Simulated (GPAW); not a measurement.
# Cs2SnBr6 (Fm-3m): G0W0 on several meshes in GPAW

How does the mesh move the gap of Cs2SnBr6 (Fm-3m)?

Method: LDA and many-body steps on it, plane waves, in GPAW 26.7.0.

### Step 1. Set-up

It takes space group Fm-3m (No. 225, cubic). Conventional cell: a = 10.986 Å, b = 10.986 Å, c = 10.986 Å, α = 90.00°, β = 90.00°, γ = 90.00°. Nearest to Cs lie 12 Br at 3.89 Å. Nearest to Sn lie 6 Br at 2.63 Å. Nearest to Br lie 1 Sn at 2.63 Å and 4 Cs at 3.89 Å. Farther neighbours and most contacts between anions are not listed.

Structure file:

```cif
data_structure
_symmetry_space_group_name_H-M 'Fm-3m'
_symmetry_Int_Tables_number 225
_cell_length_a 10.9863
_cell_length_b 10.9863
_cell_length_c 10.9863
_cell_angle_alpha 90.000
_cell_angle_beta 90.000
_cell_angle_gamma 90.000
_cell_volume 1326.03
loop_
_atom_site_label
_atom_site_type_symbol
_atom_site_symmetry_multiplicity
_atom_site_Wyckoff_symbol
_atom_site_fract_x
_atom_site_fract_y
_atom_site_fract_z
_atom_site_occupancy
Cs1 Cs 8 c 0.25000 0.25000 0.75000 1
Sn1 Sn 4 a 0.00000 0.00000 0.00000 1
Br1 Br 24 e 0.50000 0.00000 0.73935 1
```

The cell and positions are those that the Materials Project relaxed with its own functionals (PBE, PBE+U or r2SCAN), kept fixed. Spin-orbit coupling is left out unless a step names it.

### Step 2. Empty states on the mesh, 2×2×2 mesh, 1533 bands

This step: GPAW 26.7.0; DFT, LDA, plane waves, PAW.

The sums over transitions need many empty states on a uniform mesh; this step solves for them.

Contents of run.py:

```python
import json
import numpy as np
from gpaw.mpi import world
from gpaw import GPAW

calc = GPAW('gs.gpw').fixed_density(kpts={'size': (2, 2, 2), 'gamma': True},
    parallel={'domain': 1, 'band': 1},
    txt='nscf.txt')
calc.diagonalize_full_hamiltonian(nbands=1533)
calc.write('full.gpw', mode='all')
res = {}
kpts = calc.get_ibz_k_points()
res['kpts'] = kpts
res['eigenvalues'] = [calc.get_eigenvalues(kpt=k) for k in range(len(kpts))]
res['n_electrons'] = calc.get_number_of_electrons()

if world.rank == 0:
    with open('result.json', 'w') as f:
        json.dump(res, f, default=lambda x: x.tolist())
```

Run with:

```
$ mpirun -n 3 gpaw python run.py
```

Numbers of over 12 decimals in the logs are rounded to 6 here.

The program printed:

```text
Diagonalizing LCAO Hamiltonian
Converting LCAO to pw mode
convergence criteria:
- Maximum integral of absolute [eigenst]ate change: 4e-08 eV^2 / valence electron
maximum number of iterations: 100

SCF iterations
|iter     |     time |      energy | eigst |  dens |
|iter:   1|  |             | +0.71 |       |
|iter:   2|  |             | -0.29 |       |
|iter:   3|  |             | -1.19 |       |
[...]
|iter:  32|  |             | -7.23 |       |
|iter:  33|  |             | -7.37 |       |
|iter:  34|  |             | -7.66c|       |
SCF steps: 34
  __  _  _
 | _ |_)|_||  |
 |__||  | ||/\| - 26.7.0

Input parameters:
  mode=PW(ecut=450.000000),
  convergence={'density': 1e-06, 'bands': -3},
  gpts=array([40, 40, 40]),
  kpts=MonkhorstPack(size=(2, 2, 2), gamma=True),
  maxiter=100,
  nbands=47,
  occupations=Occupations(name='fermi-dirac', width=0.001, fixmagmom=False),
  parallel={'domain': 1, 'band': 1},
  xc=XC(name='LDA')
Matrix size: 7239x7239
# Writing to full.gpw (mode='all')
  [... matrices ...]

timing:  # [seconds]
  Total: 247.514  # ━━━━━━━━━━━━━━━━━━━━━━━━━━━━━━━━━━━━━━━━━━━━━━━━━━━━━━━━━
```

It took 4.4 min on 3 MPI ranks of Intel Xeon 6975P-C (Granite Rapids), shared host; peak memory 11 GiB; 13 min of CPU time.

This step gave:

| Property | Result |
| --- | --- |
| gap | 1.235 eV |
| k of the valence top | 0, 0, 0 |
| k of the conduction bottom | 0, 0, 0 |
| least direct gap | 1.235 eV |
| k points computed | 3 |
| lowest point of the top converged band, above the valence top | 152.2152 eV |

On this mesh the gap is 1.235 eV.

### Step 3. 2×2×2

G0W0 replaces the xc potential by the self-energy, built once from these orbitals. Only a window of levels is corrected, while the sums run over the empty bands that the input names.

This step: G0W0 on LDA, plane waves, PAW.

Contents of run.py:

```python
import json
import numpy as np
from gpaw.mpi import world
from gpaw.response.g0w0 import G0W0

gw = G0W0('full.gpw',
    filename='gw',
    kpts=[0],
    bands=(35, 39),
    ecut=48,
    nbands=250,
    integrate_gamma='WS',
    ppa=True)
gw.calculate()
res = {mode: {k: v for k, v in r.items() if k != 'sigma_eskwn'}
       for mode, r in gw.all_results.items()}

if world.rank == 0:
    with open('result.json', 'w') as f:
        json.dump(res, f, default=lambda x: x.tolist())
```

Run with:

```
$ mpirun -n 4 gpaw python run.py
```

The program printed:

```text
Using integrator: PointIntegrator
FrequencyGridDescriptor(from 0.000+0.000j to 0.000+27.211j eV, 2 points)
Nonperiodic BCs:  [False False False]
Using integrator: PointIntegrator
FrequencyGridDescriptor(from 0.000+0.000j to 0.000+27.211j eV, 2 points)
Nonperiodic BCs:  [False False False]
  ___  _ _ _
 |   || | | |
 | | || | | |
 |__ ||_____|
 |___|

BZ k-points: Symmetries present (total): 48

  [... matrices ...]
8 k-points: 2 x 2 x 2 Monkhorst-Pack grid + [1/4,1/4,1/4]
3 k-points in the irreducible part of the Brillouin zone
       k-points in crystal coordinates                weights
   0:     0.00000000    0.00000000    0.00000000          1/8
   1:     0.50000000    0.50000000    0.00000000          3/8
   2:     0.50000000    0.50000000    0.50000000          4/8

Distributing spins, k-points and bands (1 x 1 x 4) over 4 processes
Number of blocks: 1

Quasi particle states:
k-points (IBZ indices): [0]
Band range: (35, 39)
  [... matrices ...]
Computational parameters:
Plane wave cut-off: 48 eV
Number of bands: 250
Coulomb cutoff: None
Broadening: 0.1 eV

fxc modes: GW
Kernel: RPA
Using Godby-Needs plasmon-pole approximation:
  Fitting energy: i*E0, E0 = 1.000 Hartree
Summing all q:

Calculating screened Coulomb potential
No Coulomb truncation
FrequencyGridDescriptor(from 0.000+0.000j to 0.000+27.211j eV, 2 points)
Removing empty qpoint cache files...

Calculating chi0 body with:
    Ground state adapter containing:
    Number of spins: 1
    Number of kpoints: 8
    Number of irreducible kpoints: 3
    Number of completely occupied states: 37
    Number of partially occupied states: 37
    Occupied states memory: 36.1328125 M / cpu

    Linear response parametrization:
    q_c: [0.0, 0.0, 0.0]
    Number of frequency points: 2
    Planewave cutoff: 48.0
    Number of bands: 250
    Number of planewaves: 259
    Broadening (eta): 1e-06
    comm.size: 4
    kncomm.size: 4
    blockcomm.size: 1

    Memory estimate of potentially large arrays:
        chi0_wGG: 2.047150 M / cpu
Integrating chi0 body.

Symmetries of q_c:
    Direct symmetries (Uq -> q): 48
    Indirect symmetries (TUq -> q): 0
In total 48 allowed symmetries.

  [... matrices ...]
3 groups of equivalent kpoints. 62.5% reduction.

Integral kind: response function
Integrating chi0 head and wings.

Symmetries of q_c:
    Direct symmetries (Uq -> q): 48
    Indirect symmetries (TUq -> q): 0
In total 48 allowed symmetries.

  [... matrices ...]
3 groups of equivalent kpoints. 62.5% reduction.

Integral kind: response function wings

Calculating chi0 body with:
    Ground state adapter containing:
    Number of spins: 1
    Number of kpoints: 8
    Number of irreducible kpoints: 3
    Number of completely occupied states: 37
    Number of partially occupied states: 37
    Occupied states memory: 36.1328125 M / cpu

    Linear response parametrization:
[... the further q-points ...]

Results:
f:      Occupation numbers
eps:     KS-eigenvalues [eV]
vxc:     KS vxc [eV]
exx:     Exact exchange [eV]
sigma:   Self-energies [eV]
dsigma:  Self-energy derivatives
Z:       Renormalization factors
qp:      QP-energies [eV]

k-point 0 (0): (0.000, 0.000, 0.000)                GW
band       f     eps     vxc     exx   sigma  dsigma       Z      qp
                                                                   GW
  35   1.000   1.101 -16.461 -20.022   2.707  -0.239   0.807   0.411
  36   1.000   1.101 -16.461 -20.022   2.707  -0.239   0.807   0.411
  37   0.000   2.336 -14.916 -11.221  -1.937  -0.210   0.826   3.788
  38   0.000   5.789  -9.077  -4.639  -3.182  -0.171   0.854   6.862
```

Run time: 47 s. Hardware: 4 MPI ranks; peak memory 3.9 GiB.

This step gave:

```
G0W0 gap on the points computed              : 3.377 eV
least direct G0W0 gap on the computed points : 3.377 eV
Z at the valence top                         : 0.8070
Z at the conduction bottom                   : 0.8264
starting gap on the mesh                     : 1.235 eV
k of the valence top                         : 0, 0, 0
k of the conduction bottom                   : 0, 0, 0
```

The gap on the mesh goes from 1.24 eV to 3.38 eV, a correction of +2.14 eV.

### Step 4. Empty states on the mesh, 4×4×4 mesh, 260 bands

This step: DFT, LDA, plane waves, PAW.

Contents of run.py:

```python
import json
import numpy as np
from gpaw.mpi import world
from gpaw import GPAW

calc = GPAW('gs.gpw').fixed_density(kpts={'size': (4, 4, 4), 'gamma': True},
    nbands=303,
    convergence={'bands': 260},
    txt='nscf.txt')
calc.write('full.gpw', mode='all')
res = {}
kpts = calc.get_ibz_k_points()
res['kpts'] = kpts
res['eigenvalues'] = [calc.get_eigenvalues(kpt=k) for k in range(len(kpts))]
res['n_electrons'] = calc.get_number_of_electrons()

if world.rank == 0:
    with open('result.json', 'w') as f:
        json.dump(res, f, default=lambda x: x.tolist())
```

Run with:

```
$ mpirun -n 4 gpaw python run.py
```

The program printed:

```text
Diagonalizing LCAO Hamiltonian
Converting LCAO to pw mode
convergence criteria:
- Maximum integral of absolute [eigenst]ate change: 4e-08 eV^2 / valence electron
maximum number of iterations: 100

SCF iterations
|iter     |     time |      energy | eigst |  dens |
|iter:   1|  |             | +3.92 |       |
|iter:   2|  |             | +2.72 |       |
|iter:   3|  |             | +1.65 |       |
[...]
|iter:  13|  |             | -6.48 |       |
|iter:  14|  |             | -7.03 |       |
|iter:  15|  |             | -7.41c|       |
SCF steps: 15
  __  _  _
 | _ |_)|_||  |
 |__||  | ||/\| - 26.7.0

Input parameters:
  mode=PW(ecut=450.000000),
  convergence={'bands': 260},
  gpts=array([40, 40, 40]),
  kpts=MonkhorstPack(size=(4, 4, 4), gamma=True),
  maxiter=100,
  nbands=303,
  occupations=Occupations(name='fermi-dirac', width=0.001, fixmagmom=False),
  parallel={},
  xc=XC(name='LDA')
# Writing to full.gpw (mode='all')
  [... matrices ...]

timing:  # [seconds]
  Total: 0.204  # ━━━━━━━━━━━━━━━━━━━━━━━━━━━━━━━━━━━━━━━━━━━━━━━━━━━━━━━━━━━
```

Elapsed: 2.2 min, on 4 MPI ranks; peak memory 1.8 GiB; 8.8 min of CPU time.

This step gave:

* gap: 1.235 eV
* k of the valence top: 0, 0, 0
* k of the conduction bottom: 0, 0, 0
* least direct gap: 1.235 eV
* k points computed: 8
* lowest point of the top converged band, above the valence top: 40.92 eV

On this mesh the gap is 1.235 eV.

### Step 5. 4×4×4

This step: G0W0 on LDA, plane waves, PAW.

Contents of run.py:

```python
import json
import numpy as np
from gpaw.mpi import world
from gpaw.response.g0w0 import G0W0

gw = G0W0('full.gpw',
    filename='gw',
    kpts=[0],
    bands=(35, 39),
    ecut=48,
    nbands=250,
    integrate_gamma='WS',
    ppa=True)
gw.calculate()
res = {mode: {k: v for k, v in r.items() if k != 'sigma_eskwn'}
       for mode, r in gw.all_results.items()}

if world.rank == 0:
    with open('result.json', 'w') as f:
        json.dump(res, f, default=lambda x: x.tolist())
```

Run with:

```
$ mpirun -n 4 gpaw python run.py
```

The program printed:

```text
Using integrator: PointIntegrator
FrequencyGridDescriptor(from 0.000+0.000j to 0.000+27.211j eV, 2 points)
Nonperiodic BCs:  [False False False]
Using integrator: PointIntegrator
FrequencyGridDescriptor(from 0.000+0.000j to 0.000+27.211j eV, 2 points)
Nonperiodic BCs:  [False False False]
  ___  _ _ _
 |   || | | |
 | | || | | |
 |__ ||_____|
 |___|

BZ k-points: Symmetries present (total): 48

  [... matrices ...]
64 k-points: 4 x 4 x 4 Monkhorst-Pack grid + [1/8,1/8,1/8]
8 k-points in the irreducible part of the Brillouin zone
       k-points in crystal coordinates                weights
   0:     0.00000000    0.00000000    0.00000000          1/64
   1:     0.25000000    0.25000000    0.00000000          6/64
   2:     0.25000000    0.25000000    0.25000000          8/64
[...]
6:     0.50000000    0.50000000    0.25000000         24/64
   7:     0.50000000    0.50000000    0.50000000          4/64

Distributing spins, k-points and bands (1 x 1 x 4) over 4 processes
Number of blocks: 1

Quasi particle states:
k-points (IBZ indices): [0]
Band range: (35, 39)
  [... matrices ...]
Computational parameters:
Plane wave cut-off: 48 eV
Number of bands: 250
Coulomb cutoff: None
Broadening: 0.1 eV

fxc modes: GW
Kernel: RPA
Using Godby-Needs plasmon-pole approximation:
  Fitting energy: i*E0, E0 = 1.000 Hartree
Summing all q:

Calculating screened Coulomb potential
No Coulomb truncation
FrequencyGridDescriptor(from 0.000+0.000j to 0.000+27.211j eV, 2 points)
Removing empty qpoint cache files...

Calculating chi0 body with:
    Ground state adapter containing:
    Number of spins: 1
    Number of kpoints: 64
    Number of irreducible kpoints: 8
    Number of completely occupied states: 37
    Number of partially occupied states: 37
    Occupied states memory: 36.1328125 M / cpu

    Linear response parametrization:
    q_c: [0.0, 0.0, 0.0]
    Number of frequency points: 2
    Planewave cutoff: 48.0
    Number of bands: 250
    Number of planewaves: 259
    Broadening (eta): 1e-06
    comm.size: 4
    kncomm.size: 4
    blockcomm.size: 1

    Memory estimate of potentially large arrays:
        chi0_wGG: 2.047150 M / cpu
Integrating chi0 body.

Symmetries of q_c:
    Direct symmetries (Uq -> q): 48
    Indirect symmetries (TUq -> q): 0
In total 48 allowed symmetries.

  [... matrices ...]
8 groups of equivalent kpoints. 87.5% reduction.

Integral kind: response function
Integrating chi0 head and wings.

Symmetries of q_c:
    Direct symmetries (Uq -> q): 48
    Indirect symmetries (TUq -> q): 0
In total 48 allowed symmetries.

  [... matrices ...]
8 groups of equivalent kpoints. 87.5% reduction.

Integral kind: response function wings

Calculating chi0 body with:
    Ground state adapter containing:
    Number of spins: 1
    Number of kpoints: 64
    Number of irreducible kpoints: 8
    Number of completely occupied states: 37
    Number of partially occupied states: 37
    Occupied states memory: 36.1328125 M / cpu

    Linear response parametrization:
[... the further q-points ...]

Results:
f:      Occupation numbers
eps:     KS-eigenvalues [eV]
vxc:     KS vxc [eV]
exx:     Exact exchange [eV]
sigma:   Self-energies [eV]
dsigma:  Self-energy derivatives
Z:       Renormalization factors
qp:      QP-energies [eV]

k-point 0 (0): (0.000, 0.000, 0.000)                GW
band       f     eps     vxc     exx   sigma  dsigma       Z      qp
                                                                   GW
  35   1.000   1.101 -16.461 -19.982   2.662  -0.238   0.808   0.407
  36   1.000   1.101 -16.461 -19.982   2.662  -0.238   0.808   0.407
  37   0.000   2.336 -14.916 -11.350  -1.819  -0.209   0.827   3.781
  38   0.000   5.789  -9.077  -4.668  -3.127  -0.169   0.856   6.885
```

Elapsed: 6.7 min, on 4 MPI ranks; peak memory 4.5 GiB; 27 min of CPU time.

This step gave:

- G0W0 gap on the points computed: 3.375 eV
- least direct G0W0 gap on the computed points: 3.375 eV
- Z at the valence top: 0.8077
- Z at the conduction bottom: 0.8272
- starting gap on the mesh: 1.235 eV
- k of the valence top: 0, 0, 0
- k of the conduction bottom: 0, 0, 0

Against G0W0 in GPAW (2×2×2 mesh, 250 bands, screening to 48 eV, Godby-Needs plasmon pole), the gap moves by −0.002 eV.

### Step 6. The runs together

Times are wall times on 4 MPI ranks of Intel Xeon 6975P-C (Granite Rapids), shared host, good to a factor of about two.

```
  run   mesh  bands  screening cutoff (eV)  DFT gap (eV)  gap on the mesh (eV)  direct (eV)     time
2×2×2  2×2×2    250                     48         1.235                 3.377        3.377     47 s
4×4×4  4×4×4    250                     48         1.235                 3.375        3.375  6.7 min
```

### Step 7. Results

| Item | Value |
| --- | --- |
| 2×2×2 | 3.377 eV |
| 4×4×4 | 3.375 eV |
| known limits | not at the basis limit; no spin-orbit coupling; coarse k mesh |

**Reading.** 4×4×4: −0.002 eV against 2×2×2. Bands and cutoff are finite, so the gap is not at the basis limit. The miss can reach some tenths of an eV and take either sign; the mesh is an error of its own. These stock PAW sets were not made for GW; the filled d or f shell of Br lies in the frozen core, which bears on start and correction. In the G0W0 runs levels were corrected at 1 k point alone, so a gap called «on the mesh» is the least over those, and an edge elsewhere would be missed. The 2×2×2 mesh is coarse for this cell, which bears on the long-range parts of exchange and screening. The many-body steps are scalar-relativistic: spin-orbit coupling is not in them.

[Paths, hosts, dates, memory and timing lines, banners, echoed tables and standing remarks are left out of the program output.]

[Logs are printed without paths, hosts, clocks, repeated set-up lines and the standing remarks that a program may print on its own settings, such as how far it seeks lower states.]

[Runs of the session that timed out or met a known fault of the program may be left out.]

[Hosts, paths, dates, database ids (printed as entryN), source tags and the programs' standing remarks are cut or masked in the printed files.]
